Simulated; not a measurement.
# In2S3 (R-3c): the dielectric response by several routes, part 2 of 2

How strongly does In2S3 (R-3c) screen? Routes: perturbation theory, a sum over states and the RPA step of G0W0.

Linear response on PBEsol, plane waves, PAW. Known limits of the many-body steps: not at the basis limit; no spin-orbit coupling.

So far. Step 2 (Response to a homogeneous field): One over ε∞ averages 0.11, well under the quarter of exact exchange in PBE0, which by this rule of thumb may open the gap too far. Step 3 (Independent-particle spectrum): The sum gives ε∞ = 10.02 and 9.73 without local fields.

**3. Independent-particle spectrum (continued)**

Level of this step: independent-particle optics on PBEsol, plane waves, PAW.

The loss function has structure finer than the step of the table below, so its rows give means over 1 eV, whole bins alone (the curve runs from 0 to 25 eV). Peaks (eV: height): xx=yy 17.2: 2.76, 20.1: 1.63; zz 17.1: 2.51, 20.2: 1.81.

Independent particles, no local fields, Gaussian width 0.2 eV. Loss function against photon energy; means over each step:

```csv
photon energy (eV),xx=yy,zz
1,0.00487,0.00415
2,0.0116,0.0129
3,0.0331,0.0463
4,0.0738,0.0899
5,0.0684,0.0811
6,0.0996,0.114
7,0.133,0.153
8,0.185,0.179
9,0.214,0.191
10,0.258,0.214
11,0.309,0.297
12,0.410,0.416
13,0.622,0.555
14,0.977,0.913
15,1.55,1.63
16,2.25,2.26
17,2.52,2.32
18,1.51,1.38
19,1.38,1.41
20,1.48,1.59
21,1.14,1.26
22,1.08,0.994
23,0.898,0.850
24,0.650,0.548
```

Independent particles, no local fields, Gaussian width 0.2 eV. Table of ε₁ by photon energy:

```csv
photon energy (eV),xx=yy,zz
0,9.98,9.69
1,10.7,10.9
2,12.1,12.2
3,14.2,10.8
4,4.93,4.69
5,6.08,5.45
6,-0.860,0.980
7,-2.63,-1.62
8,-1.75,-1.06
9,-2.09,-1.89
10,-1.83,-2.33
11,-1.63,-1.68
12,-1.21,-1.13
13,-0.819,-0.916
14,-0.487,-0.549
15,-0.296,-0.267
16,-0.0363,-5.4e-4
17,0.0628,0.105
18,0.393,0.414
19,0.353,0.294
20,0.298,0.252
21,0.436,0.393
22,0.429,0.452
23,0.477,0.513
24,0.512,0.550
25,0.629,0.658
```

**4. RPA screening from the G0W0 run**

G0W0 replaces the xc potential by the self-energy, built once from these orbitals. Only a window of levels is corrected, while the sums run over the empty bands that the input names.

This step: G0W0 on PBEsol, plane waves, PAW.

Contents of input.yaml:

```yaml
crystal:
  lattice:
    - [3.2805, 1.8939975581, 5.8566666667]
    - [-3.2805, 1.8939975581, 5.8566666667]
    - [0.0, -3.7879951162, 5.8566666667]
  atoms:
    - { symbol: In, position: [0.3554877276, 0.3554877276, 0.3554877276] }
    - { symbol: In, position: [0.1445122724, 0.1445122724, 0.1445122724] }
    - { symbol: In, position: [0.6445122724, 0.6445122724, 0.6445122724] }
    - { symbol: In, position: [0.8554877276, 0.8554877276, 0.8554877276] }
    - { symbol: S, position: [0.5471086967, 0.9528913033, 0.25] }
    - { symbol: S, position: [0.25, 0.5471086967, 0.9528913033] }
    - { symbol: S, position: [0.9528913033, 0.25, 0.5471086967] }
    - { symbol: S, position: [0.4528913033, 0.0471086967, 0.75] }
    - { symbol: S, position: [0.75, 0.4528913033, 0.0471086967] }
    - { symbol: S, position: [0.0471086967, 0.75, 0.4528913033] }
kpoints:
  mp_grid: { grid: [4, 4, 4] }
hamiltonian:
  xc: pbesol
scf:
  occupations: { method: fixed }
gw:
  n_empty_bands: 1098
  ecut_chi: 170.0
  qp_bands: [v3, c3]
  qp_kpoints: band_edges
  screening: { model: contour_deformation }
```

Launch:

```console
> dft run input.yaml --threads 3 --pin off --max-ram 92160MiB --backend cuda --events-out ev --progress --plain --runs-dir out --devices 1 --max-vram 13GiB
```

Numbers of over 12 decimals in the logs are rounded to 6 here.

The log of the run:

```text
GPUs: using 1 of 1 available (devices: 1).
[...]
GPU FFT provider: cuFFT
GPU libraries: cuBLAS 13.8.2, cuFFT 12.4.0, cuSOLVER 12.3.4
Crystal: 10 atoms, lattice volume = 218.334 Å³
Basis set: ecut = 420 eV, 4243 PW (Γ)
Bands: 54, of which v1, the nominal top of the filled ones, is band 44 counted from 1 (43 counted from 0)
Symmetry: 12 space group operations
[...]
k-points: 13 of 64
[...]
1    43      6.8106   -18.2296     2.0032   -15.6516  0.7254     6.2123     6.2359  root
[...]
12    44      6.7175   -18.5010     2.0229   -15.8960  0.7265     6.1106     6.1354  root
    12    45      9.1865   -10.5769    -3.8880   -14.6475  0.7620     9.3700     9.3690  root
    12    46      9.1865   -10.5769    -3.8880   -14.6475  0.7620     9.3700     9.3690  root
    12    47     10.4578    -9.4283    -4.3111   -13.9416  0.7669    10.6615    10.6600  root
[key lines of the parts left out:]
SCF converged after 7 iterations
Free energy (F): -27416.745158 eV
Fermi energy:    6.947894 eV
```

Wall time 3.3 min (1 × NVIDIA H100 80GB HBM3 (shared by 6 runs) with 3 threads of AMD EPYC 7R13 (Zen 3), shared host); peak memory 5.4 GiB; 5.7 min of CPU time.

This step gave:

```yaml
bands_summed: 1142
rpa_eps_infinity_on_this_mesh_eigenvalues: 10.22, 11.21, 11.21
plane_waves_in_the_screening_matrix: 1087
g0w0_gap_on_the_mesh: 1.295 eV
k_of_the_valence_top: 0, 0, 0.25
k_of_the_conduction_bottom: 0, 0, 0
starting_gap_on_the_mesh: 0.5612 eV
least_direct_g0w0_gap_on_the_computed_points: 1.452 eV
```

The gap on the mesh goes from 0.56 eV to 1.30 eV, a correction of +0.73 eV. Between the two edge states, bare exchange in place of the xc potential would open the gap by 6.35 eV, and correlation takes back 5.61 eV.

Mean over the mesh in bins of 0.25 1/Å. Table of static inverse dielectric function, diagonal by length of q+G:

```csv
length of q+G (Å⁻¹),"static inverse dielectric function, diagonal"
0.30,0.142
0.53,0.189
0.78,0.256
1.02,0.327
1.25,0.397
1.50,0.468
1.76,0.540
2.01,0.604
2.26,0.661
2.51,0.709
2.75,0.750
3.00,0.786
3.25,0.817
3.50,0.845
3.75,0.870
4.00,0.892
4.25,0.911
4.50,0.926
4.75,0.939
5.00,0.950
5.25,0.958
5.50,0.966
5.75,0.972
6.00,0.978
6.25,0.982
6.50,0.986
6.65,0.987
```

**5. The values together**

Times are wall times on 1 × NVIDIA H100 80GB HBM3 (shared by 6 runs) with 3 threads of AMD EPYC 7R13 (Zen 3), shared host, good to a factor of about two.

```csv
method,mesh,"ε∞, low",middle,high,mean,time
perturbation theory (local fields and xc kernel),4×4×4 (response on 512 points),9.26,9.50,9.50,9.42,55 s
sum over states (no local fields),4×4×4,9.73,10.02,10.02,9.92,73 s
"RPA with local fields, on the GW mesh",4×4×4,10.22,11.21,11.21,10.88,3.3 min
```

**6. What came out**

```json
{
 "perturbation theory (local fields and xc kernel)": "9.26, 9.50, 9.50",
 "sum over states (no local fields)": "9.73, 10.02, 10.02",
 "RPA with local fields, on the GW mesh": "10.22, 11.21, 11.21"
}
```

**Reading.** Mean Born effective charge: In1 3.86, S5 -2.57 e. Distinct peaks of the ε₂ (xx=yy) stand at 3.4 and 5.3 eV; the one at 5.3 eV is strongest. The most distinct maxima of the loss function (xx=yy) lie at 17.2 and 20.1 eV, the highest at 17.2 eV. The sum without local fields gives 9.92 in the mean against 9.42 by perturbation theory; local fields lower ε∞ and the xc kernel gives part of it back, though the sum also carries the error of its own mesh. The RPA values on the 4×4×4 mesh average 1.16 times those of perturbation theory (means 10.88 and 9.42). Without the xc kernel RPA should lie a little lower; it lies higher here. Perturbation theory sums its response on a denser mesh of its own, so the coarser sum of the GW run is the likely cause. PBEsol usually puts the gap too low, which tends to raise ε∞. Ions are clamped, so the lattice part of the static constant is not in these numbers.

[Paths, hosts, dates, memory and timing lines, banners, echoed tables and standing remarks are left out of the program output.]

[Logs are printed without paths, hosts, clocks, repeated set-up lines and the standing remarks that a program may print on its own settings, such as how far it seeks lower states.]

[Runs of the session that timed out or met a known fault of the program may be left out.]

[Cells called generated may have been cut or substituted from an entry of the Crystallography Open Database or the Materials Project.]

[Hosts, paths, dates, database ids (printed as entryN), source tags and the programs' standing remarks are cut or masked in the printed files.]
